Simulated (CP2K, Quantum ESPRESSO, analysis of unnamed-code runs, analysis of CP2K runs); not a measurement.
# I_i (8-fold void) in KI (Fm-3m): levels and formation energies (CP2K)

Question: at which Fermi levels does I_i (8-fold void) in KI (Fm-3m) change its charge? Model: a cell of 64 host atoms with 1 I put in.

Program: CP2K 2026.2. Level of theory: CP2K Gaussian and plane waves DFT, PBEsol, SR-DZVP basis, GTH potentials; charged supercells in a uniform background, point-charge correction with alignment at far sites; the defect is named by its starting site, which the atom put in leaves on relaxing, at some charges or all; energies and band edges count from a defect-free reference that was run again at each level. Results are calculated unless marked as measured.

### 1. The structure

The cell holds 65 atoms: 32 K and 33 I. Cell: a = 14.170 Å, b = 14.170 Å, c = 14.170 Å, α = 90.0°, β = 90.0°, γ = 90.0°. It derives from KI (space group Fm-3m). Nearest the centre at fractional (0.376, 0.375, 0.376): I65 at 0.00 Å, K57 at 3.03 Å, I31 at 3.03 Å, K34 at 3.04 Å, I46 at 3.05 Å, K12 at 3.06 Å, I53 at 3.07 Å, I8 at 3.07 Å.

Screening for the image-charge correction: ε∞ = 2.96, ε0 = 5.51, from a response run on this crystal (DFPT, PBEsol, Quantum ESPRESSO) at that run's own cell.

The cell's shortest repeat is 14.2 Å.

The lattice is that of the generated start and is not relaxed at this level, so the cell is under some stress. The defect cells started from host positions that belonged to a slightly different cell and were relaxed from there (far atoms can keep part of that offset, which is not corrected); the defect-free reference was therefore run again, with its atoms relaxed in this cell from the symmetric sites after random displacements of about 0.02 Å, and all energies, band edges, site potentials and the largest displacements by state count from it. The distances above are those of the first positions.

### 2. Band edges

Levels are counted from the valence top, which comes from the defect-free supercell, zone centre alone; the energy of the host comes from the defect-free supercell at the defects' own k-points, so that the host's part of the sampling error cancels.

The reference run again (same program, basis, grids and k-point as the defect cells; input and log not shown here) gives a total energy of -34599.587 eV, 0.049 eV below the mismatched cell, a highest filled level at 0.319 eV and a lowest empty one at 4.030 eV on its own zero.

The gap at this level is 3.71 eV.

Test of the sampling: at the zone centre alone the host's energy lies 4 meV an atom above its value on a dense mesh of the primitive cell, both taken in plane waves, close enough for the relaxations.

### 3. Relaxing each charge state

Each state starts from the atoms near the defect displaced at random, so that no symmetry of the ideal site is imposed. An odd electron count needs spin polarisation, and the total moment is held fixed to keep the state apart from its neighbours in spin. Charge −1 is shown in full.

defect.inp reads:

```
&GLOBAL
  PROJECT defect
  RUN_TYPE GEO_OPT
  PRINT_LEVEL LOW
&END GLOBAL
&FORCE_EVAL
  METHOD QS
  &DFT
    BASIS_SET_FILE_NAME BASIS_MOLOPT
    POTENTIAL_FILE_NAME GTH_POTENTIALS
    CHARGE -1
    &MGRID
      CUTOFF 500
      REL_CUTOFF 45
      NGRIDS 5
    &END MGRID
    &QS
      METHOD GPW
      EPS_DEFAULT 1.0E-10
      EXTRAPOLATION USE_PREV_P
    &END QS
    &SCF
      SCF_GUESS ATOMIC
      EPS_SCF 1.0E-5
      MAX_SCF 150
      ADDED_MOS 16
      CHOLESKY OFF
      EPS_EIGVAL 1.0E-7
      &DIAGONALIZATION ON
        ALGORITHM STANDARD
      &END DIAGONALIZATION
      &MIXING ON
        METHOD BROYDEN_MIXING
        ALPHA 0.4
        BETA 1.5
        NBUFFER 8
      &END MIXING
      &SMEAR ON
        METHOD FERMI_DIRAC
        ELECTRONIC_TEMPERATURE [K] 116.045
      &END SMEAR
    &END SCF
    &XC
      &XC_FUNCTIONAL
        &GGA_X_PBE_SOL
        &END GGA_X_PBE_SOL
        &GGA_C_PBE_SOL
        &END GGA_C_PBE_SOL
      &END XC_FUNCTIONAL
    &END XC
    &PRINT
      &KPOINTS ON
      &END KPOINTS
      &MULLIKEN ON
        &EACH
          QS_SCF 0
          GEO_OPT 0
          CELL_OPT 0
          MD 0
        &END EACH
        ADD_LAST NUMERIC
      &END MULLIKEN
      &MO ON
        ENERGIES T
        OCCUPATION_NUMBERS T
        &EACH
          QS_SCF 0
          GEO_OPT 0
          CELL_OPT 0
          MD 0
        &END EACH
        ADD_LAST NUMERIC
      &END MO
      &E_DENSITY_CUBE ON
        STRIDE 2 2 2
        &EACH
          QS_SCF 0
          GEO_OPT 0
          CELL_OPT 0
          MD 0
        &END EACH
        ADD_LAST NUMERIC
      &END E_DENSITY_CUBE
      &V_HARTREE_CUBE ON
        STRIDE 2 2 2
        &EACH
          QS_SCF 0
          GEO_OPT 0
          CELL_OPT 0
          MD 0
        &END EACH
        ADD_LAST NUMERIC
      &END V_HARTREE_CUBE
    &END PRINT
  &END DFT
  &SUBSYS
    &CELL
      A 14.1697424000 0.0000000000 0.0000000000
      B 0.0000000000 14.1697424000 0.0000000000
      C 0.0000000000 0.0000000000 14.1697424000
      PERIODIC XYZ
    &END CELL
    &COORD
      K   0.0178175719 0.0195510563 0.0326369625
      K   0.0281665719 3.5514390563 3.5628409625
      K   3.5569425719 0.0208330563 3.5327689625
      K   3.5620135719 3.5172890563 0.0304639625
      I   0.0349935719 0.0353250563 3.5565239625
      I   0.0345935719 3.5382370562 0.0326909625
      I   3.5467405719 -0.0164359437 0.0144899625
      I   3.5739725562 3.5323591040 3.6080759850
      K   0.0140245719 0.0099700563 7.0825309625
      K   0.0165765719 3.5693620563 10.6165219625
      K   3.5527815719 0.0080090563 10.5911719625
      K   3.5838343659 3.5565787864 7.0480263372
      I   0.0226615719 0.0402610563 10.6038179625
      I   0.0296195719 3.5503070562 7.0937109625
      I   3.5373185719 0.0077910563 7.0591479625
      I   3.5441495719 3.5395010563 10.6155439625
      K   0.0494955719 7.0674670563 0.0317649625
      K   0.0188385719 10.6174910562 3.5485829625
      K   3.5385582079 7.0469174617 3.5640360458
      K   3.5594855719 10.5711050562 0.0057439625
      I   0.0356815719 7.0877870562 3.5532499625
      I   0.0249495719 10.5983650562 0.0124749625
      I   3.5717105719 7.0560150562 -0.0075350375
      I   3.5332115719 10.5886690562 3.5281229625
      K   0.0240615719 7.0780940563 7.0925779625
      K   0.0153285719 10.6243320563 10.5955749625
      K   3.5502355719 7.0744990563 10.5740319625
      K   3.5537265719 10.5875390562 7.0497379625
      I   0.0286785719 7.0989410562 10.6222949625
      I   0.0198825719 10.5936900562 7.0677809625
      I   3.5824204127 7.0991784300 7.0474456671
      I   3.5438135719 10.5951770562 10.5798589625
      K   7.0800005719 0.0058330563 0.0262779625
      K   7.0982749100 3.5384652875 3.5333251917
      K   10.6073225719 0.0478800563 3.5718349625
      K   10.5882675719 3.5501860563 0.0165829625
      I   7.0768615719 0.0406980563 3.5522049625
      I   7.0681985719 3.5340440563 0.0426259625
      I   10.6014475719 0.0192710563 0.0457719625
      I   10.6049275719 3.5807280563 3.5519829625
      K   7.0571925719 0.0375690563 7.0786109625
      K   7.0667085719 3.5503980563 10.6072039625
      K   10.6132425719 0.0256010563 10.6115459625
      K   10.6184075719 3.5739150563 7.0734599625
      I   7.0794155719 0.0299470563 10.6009639625
      I   7.1347662005 3.5595744219 7.0947837351
      I   10.5865095719 0.0435380563 7.0852969625
      I   10.5965985719 3.5567330563 10.5923319625
      K   7.0847725719 7.0711450563 0.0286999625
      K   7.0584435719 10.6186780562 3.5453539625
      K   10.6180605719 7.1019110563 3.5571229625
      K   10.6212125719 10.5862140562 0.0319219625
      I   7.0362926380 7.0862840883 3.5726993999
      I   7.1004485719 10.5931740562 0.0213279625
      I   10.6089595719 7.0658460563 0.0207519625
      I   10.6045035719 10.6200220562 3.5607249625
      K   7.1078303082 7.0904033666 7.0475462314
      K   7.0734465719 10.6118250562 10.5987079625
      K   10.6024085719 7.0777880563 10.6109259625
      K   10.5833815719 10.6113390562 7.0787919625
      I   7.0644475719 7.0766220562 10.6030649625
      I   7.0646885719 10.6172270562 7.0687549625
      I   10.5963825719 7.0891590562 7.0929859625
      I   10.5912925719 10.6009540562 10.5992269625
      I   5.3740794203 5.3182382075 5.3206113126
    &END COORD
    &KIND K
      BASIS_SET DZVP-MOLOPT-SR-GTH-q9
      POTENTIAL GTH-PBE-q9
    &END KIND
    &KIND I
      BASIS_SET DZVP-MOLOPT-SR-GTH-q7
      POTENTIAL GTH-PBE-q7
    &END KIND
    &PRINT
      &ATOMIC_COORDINATES ON
      &END ATOMIC_COORDINATES
      &CELL ON
      &END CELL
    &END PRINT
  &END SUBSYS
  &PRINT
    &FORCES ON
    &END FORCES
  &END PRINT
&END FORCE_EVAL
&MOTION
  &GEO_OPT
    OPTIMIZER BFGS
    MAX_ITER 80
    MAX_FORCE [eV*angstrom^-1] 0.04
    RMS_FORCE [eV*angstrom^-1] 0.04
    MAX_DR 5.0E-2
    RMS_DR 3.0E-2
  &END GEO_OPT
  &PRINT
    &TRAJECTORY ON
    &END TRAJECTORY
    &CELL ON
    &END CELL
    &FORCES ON
    &END FORCES
    &RESTART OFF
    &END RESTART
    &RESTART_HISTORY OFF
    &END RESTART_HISTORY
  &END PRINT
&END MOTION
```

Run with:

```
$ OMP_NUM_THREADS=1 cp2k.psmp -i defect.inp -o defect.out
```

Numbers of over 12 decimals in the logs are rounded to 6 here.

The program printed:

```text
CP2K| version string:                                       CP2K version 2026.2
 CP2K| Input file name                                                defect.inp

[...]
GLOBAL| Basis set file name                                        BASIS_MOLOPT
 GLOBAL| Potential file name                                      GTH_POTENTIALS
[...]
GLOBAL| Project name                                                     defect
 GLOBAL| Run type                                                        GEO_OPT
[...]
GLOBAL| Total number of message passing processes                             1
 GLOBAL| Number of threads for this process                                    1
[...]
CELL| Volume [angstrom^3]:                                          2845.023546
 CELL| Vector a [angstrom]:      14.170     0.000     0.000   |a| =    14.169742
 CELL| Vector b [angstrom]:       0.000    14.170     0.000   |b| =    14.169742
 CELL| Vector c [angstrom]:       0.000     0.000    14.170   |c| =    14.169742
 CELL| Angle (b,c), alpha [degree]:                                    90.000000
 CELL| Angle (a,c), beta  [degree]:                                    90.000000
 CELL| Angle (a,b), gamma [degree]:                                    90.000000
 CELL| Numerically orthorhombic:                                             YES
 CELL| Periodicity                                                           XYZ

[...]
TOTAL NUMBERS AND MAXIMUM NUMBERS

  Total number of            - Atomic kinds:                                   2
                             - Atoms:                                         65
[...]
Electronic entropic energy:                                  -0.000000
  Fermi energy:                                                 0.140582

  Total energy:                                             -1282.836245
  Total energy (extrapolated to T->0):                      -1282.836245

 MO| EIGENVALUES AND OCCUPATION NUMBERS
 MO|
 MO|  Index      Eigenvalue [a.u.]        Eigenvalue [eV]             Occupation
 [... lower levels ...]
 MO|    251               0.016262               0.442521               2.000000
 MO|    252               0.016545               0.450225               2.000000
 MO|    253               0.016637               0.452710               2.000000
[...]
MO|    275               0.223722               6.087793               0.000000
 MO|    276               0.223781               6.089385               0.000000
 MO| Sum:                                                             520.000000
 MO| E(Fermi):            0.140582 a.u.          3.825436 eV
 MO| Band gap:            0.095422 a.u.          2.596569 eV

 The electron density is written in Cube    file format to the file:

 defect-ELECTRON_DENSITY-1_7.cube

 !-----------------------------------------------------------------------------!
                     Mulliken Population Analysis

 #  Atom  Element  Kind  Atomic population                           Net charge
       1     K        1          8.517751                              0.482249
       2     K        1          8.576687                              0.423313
       3     K        1          8.575094                              0.424906
[...]
64     I        2          7.477694                             -0.477694
      65     I        2          7.409362                             -0.409362
 # Total charge                            520.000000                 -1.000000

 !-----------------------------------------------------------------------------!

 ENERGY| Total FORCE_EVAL ( QS ) energy [hartree]          -1282.836245
```

Elapsed: 20 min, on 1 thread of Arm Neoverse V2, shared host; peak memory 4.6 GiB.

The steps and moves of this run count from the displaced start.

Relaxation path:

| step | energy less that of the first step (eV) |
| --- | --- |
| 0 | 0.0000 |
| 1 | -2.4779 |
| 2 | -3.1195 |
| 3 | -3.3258 |
| 4 | -3.4257 |
| 5 | -3.4571 |
| 6 | -3.4698 |
| 7 | -3.4785 |

The atoms that moved most (Å):

| atom | dx | dy | dz | length |
| --- | --- | --- | --- | --- |
| I53 | 0.439 | 0.416 | -0.429 | 0.742 |
| I8 | -0.419 | -0.391 | -0.439 | 0.721 |
| I31 | -0.425 | 0.377 | 0.404 | 0.697 |
| I46 | 0.373 | -0.410 | 0.402 | 0.685 |
| K12 | -0.106 | -0.098 | 0.110 | 0.181 |
| K57 | 0.071 | 0.091 | 0.111 | 0.160 |
| K28 | -0.033 | 0.141 | 0.030 | 0.148 |
| K19 | -0.063 | 0.092 | -0.093 | 0.146 |

Neighbours of I65 at the end:

| atom | distance (Å) |
| --- | --- |
| K34 | 3.199 |
| K57 | 3.203 |
| K12 | 3.205 |
| K19 | 3.211 |
| I46 | 3.746 |
| I31 | 3.751 |
| I53 | 3.756 |
| I8 | 3.756 |

Energies on the run's own zero. States near gap, by row:

| spin | k | band | energy (eV) | filled by count |
| --- | --- | --- | --- | --- |
| both | 0 | 256 | 0.5313 | 1 |
| both | 0 | 257 | 0.6136 | 1 |
| both | 0 | 258 | 1.505 | 1 |
| both | 0 | 259 | 1.514 | 1 |
| both | 0 | 260 | 1.541 | 1 |
| both | 0 | 261 | 4.137 | 0 |
| both | 0 | 262 | 5.438 | 0 |
| both | 0 | 263 | 5.44 | 0 |
| both | 0 | 264 | 5.506 | 0 |

The states that were run, at the zone centre alone, on 1 thread of Arm Neoverse V2, shared host:

| charge | moment (μB) | outcome | structures computed | largest displacement of a host atom from its site (Å) | lowest empty less highest filled level (eV) | time |
| --- | --- | --- | --- | --- | --- | --- |
| 0 | 1 | crashed | - | - | - | 16 s |
| +1 | 2 | crashed | - | - | - | 11 s |
| −1 | 0 | converged | 8 | 0.71 | 2.60 | 20 min |
| +1 | 0 | converged | 19 | 0.72 | 1.39 | 56 min |

Against the host's sites the lattice moves most at charge +1 (0.72 Å); the smallest move among the states is 0.71 Å.

At charge +1 the atom put in ends 1.65 Å from where it was put, so the defect's name tells the start alone.

### 4. Corrections and levels

A charged cell interacts with its images and the background. The point-charge term, screened by the static dielectric constant, takes that out, and the potential far from the defect is aligned with the host's. Chemical potentials: I (solid I2 (Cmce)) and K (bcc), run alike.

By state, in eV; the first energy still holds the atoms taken out or put in:

| charge | moment (μB) | energy over the host, electrons at the valence top | point-charge term | potential shift at far sites | its spread | correction |
| --- | --- | --- | --- | --- | --- | --- |
| −1 | 0 | -308.485 | 0.262 | 0.128 | 0.018 | 0.134 |
| +1 | 0 | -311.259 | 0.262 | 0.088 | 0.048 | 0.349 |

Potentials at atomic sites for charge −1, some of the atoms; distances and the model charge refer to the site on which the defect was built:

| atom | distance from that site (Å) | potential less the host's (eV) | point-charge model (eV) |
| --- | --- | --- | --- |
| K12 | 3.192 | 0.237 | 0.314 |
| I8 | 3.759 | 0.586 | 0.197 |
| I37 | 5.901 | -0.057 | -0.010 |
| I38 | 5.920 | -0.054 | -0.011 |
| K44 | 5.974 | 0.153 | -0.013 |
| K4 | 5.998 | 0.152 | -0.015 |
| K60 | 7.720 | 0.022 | -0.088 |
| K18 | 7.748 | 0.023 | -0.089 |
| I29 | 7.783 | 0.059 | -0.090 |
| I6 | 7.800 | 0.057 | -0.090 |
| K1 | 9.190 | -0.018 | -0.128 |

Over the charge states the far sites scatter by a standard deviation of up to 0.05 eV about the model once its mean shift is taken off, which is the uncertainty of the alignment.

Limit set by the element alone; other compounds of these elements are not counted. Chemical potentials from the elements' reference states: I 0.00 eV, K -3.04 eV. Formation energy by charge state (I-rich; gap 3.71 eV):

| charge | at valence top (eV) | at conduction bottom (eV) | correction included (eV) |
| --- | --- | --- | --- |
| +1 | 0.30 | 4.01 | 0.35 |
| −1 | 2.86 | -0.85 | 0.13 |

(Fermi level (eV), lowest formation energy (eV)): (0.00, 0.30), (0.34, 0.64), (0.67, 0.98), (1.01, 1.31), (1.35, 1.51), (1.69, 1.17), (2.03, 0.83), (2.36, 0.50), (2.70, 0.16), (3.04, -0.18), (3.37, -0.51), (3.71, -0.85)

Limit set by the element alone; other compounds of these elements are not counted. Chemical potentials from the elements' reference states: K 0.00 eV, I -3.04 eV. Formation energy by charge state (K-rich; gap 3.71 eV):

| charge | at valence top (eV) | at conduction bottom (eV) | correction included (eV) |
| --- | --- | --- | --- |
| +1 | 3.34 | 7.05 | 0.35 |
| −1 | 5.90 | 2.19 | 0.13 |

| Fermi level (eV) | lowest formation energy (eV) |
| --- | --- |
| 0.00 | 3.34 |
| 0.34 | 3.68 |
| 0.67 | 4.02 |
| 1.01 | 4.35 |
| 1.35 | 4.55 |
| 1.69 | 4.21 |
| 2.03 | 3.87 |
| 2.36 | 3.54 |
| 2.70 | 3.20 |
| 3.04 | 2.86 |
| 3.37 | 2.53 |
| 3.71 | 2.19 |

So at this level: (+1/−1) at 1.28 eV (1.39 without the correction), in a gap of 3.71 eV. Charge 0 was not obtained, so a level that spans it is only the mean of those that it hides. At the zone centre alone a defect band is sampled at one point, which in cells of this size can move these levels by tenths of an eV or more.

The charge transition levels (eV, zero at the valence-band top of the host):

|  | conduction bottom | valence top |
| --- | --- | --- |
| I_i (8-fold void) | 3.71 | 0.00 |

|  | level | energy (eV) |
| --- | --- | --- |
| I_i (8-fold void) | (+1/−1) | 1.28 |

### 5. What came out

- gap of the host (CP2K, PBEsol): 3.71 eV
- level (plus 1/minus 1), CP2K, PBEsol, SR-DZVP, Γ: 1.28 eV above the valence top

At the level trusted most (CP2K, PBEsol, SR-DZVP, Γ) the charge changes at 1.28 eV (+1/−1) above the valence top, in a gap of 3.71 eV. Charge 0 was not obtained at that level, so a level that spans it is only the mean of the two that it hides, and no sign that this charge is unstable. Of the charges placed (−1 and +1), the lowest changes at 1.28 eV (+1/−1) above the valence top, in a gap of 3.71 eV. Run too, but set aside: CP2K, HSE06, UZH-DZVP, ADMM, Γ (with potassium this set-up gives total energies about 60 eV a K atom above the first level, unlike all other elements run alike, and the cause was not found). CP2K warns that the screened exchange reaches further than half the cell and that total energies may suffer; neither this nor the small auxiliary basis was tested against a larger cell or plane waves, so the hybrid's gap and levels are rough. Not obtained: charge 0 with moment 1 μB (crashed) and charge +1 with moment 2 μB (crashed). The formation energy turns negative for some Fermi levels (I-rich), which would push the Fermi level away from there. Only the charges −1 and +1 were placed; others may be stable too. Keep in mind: PBEsol makes the gap too small and tends to spread out bound carriers; spin–orbit coupling, which can matter with heavy atoms, is left out.

[Logs are printed without paths, hosts, clocks, repeated set-up lines and the standing remarks that a program may print on its own settings, such as how far it seeks lower states.]

[Hosts, paths, dates, database ids (printed as entryN), source tags and the programs' standing remarks are cut or masked in the printed files.]

[For some hosts the program warned that the k-mesh of the response run may be too coarse for force constants and the static dielectric constant; such warnings are not shown here.]

[Charge tables in the logs are Mulliken or Hirshfeld populations, whose sizes and signs can differ; where basis functions stand at a vacancy, SIESTA counts their charge against the missing atom's valence.]

[In relaxation paths of CP2K, step 0 can be the structure after the first move, since the trajectory file begins there, and the last row can be the final structure solved once more.]

[This study's Quantum ESPRESSO runs used version 7.5.]
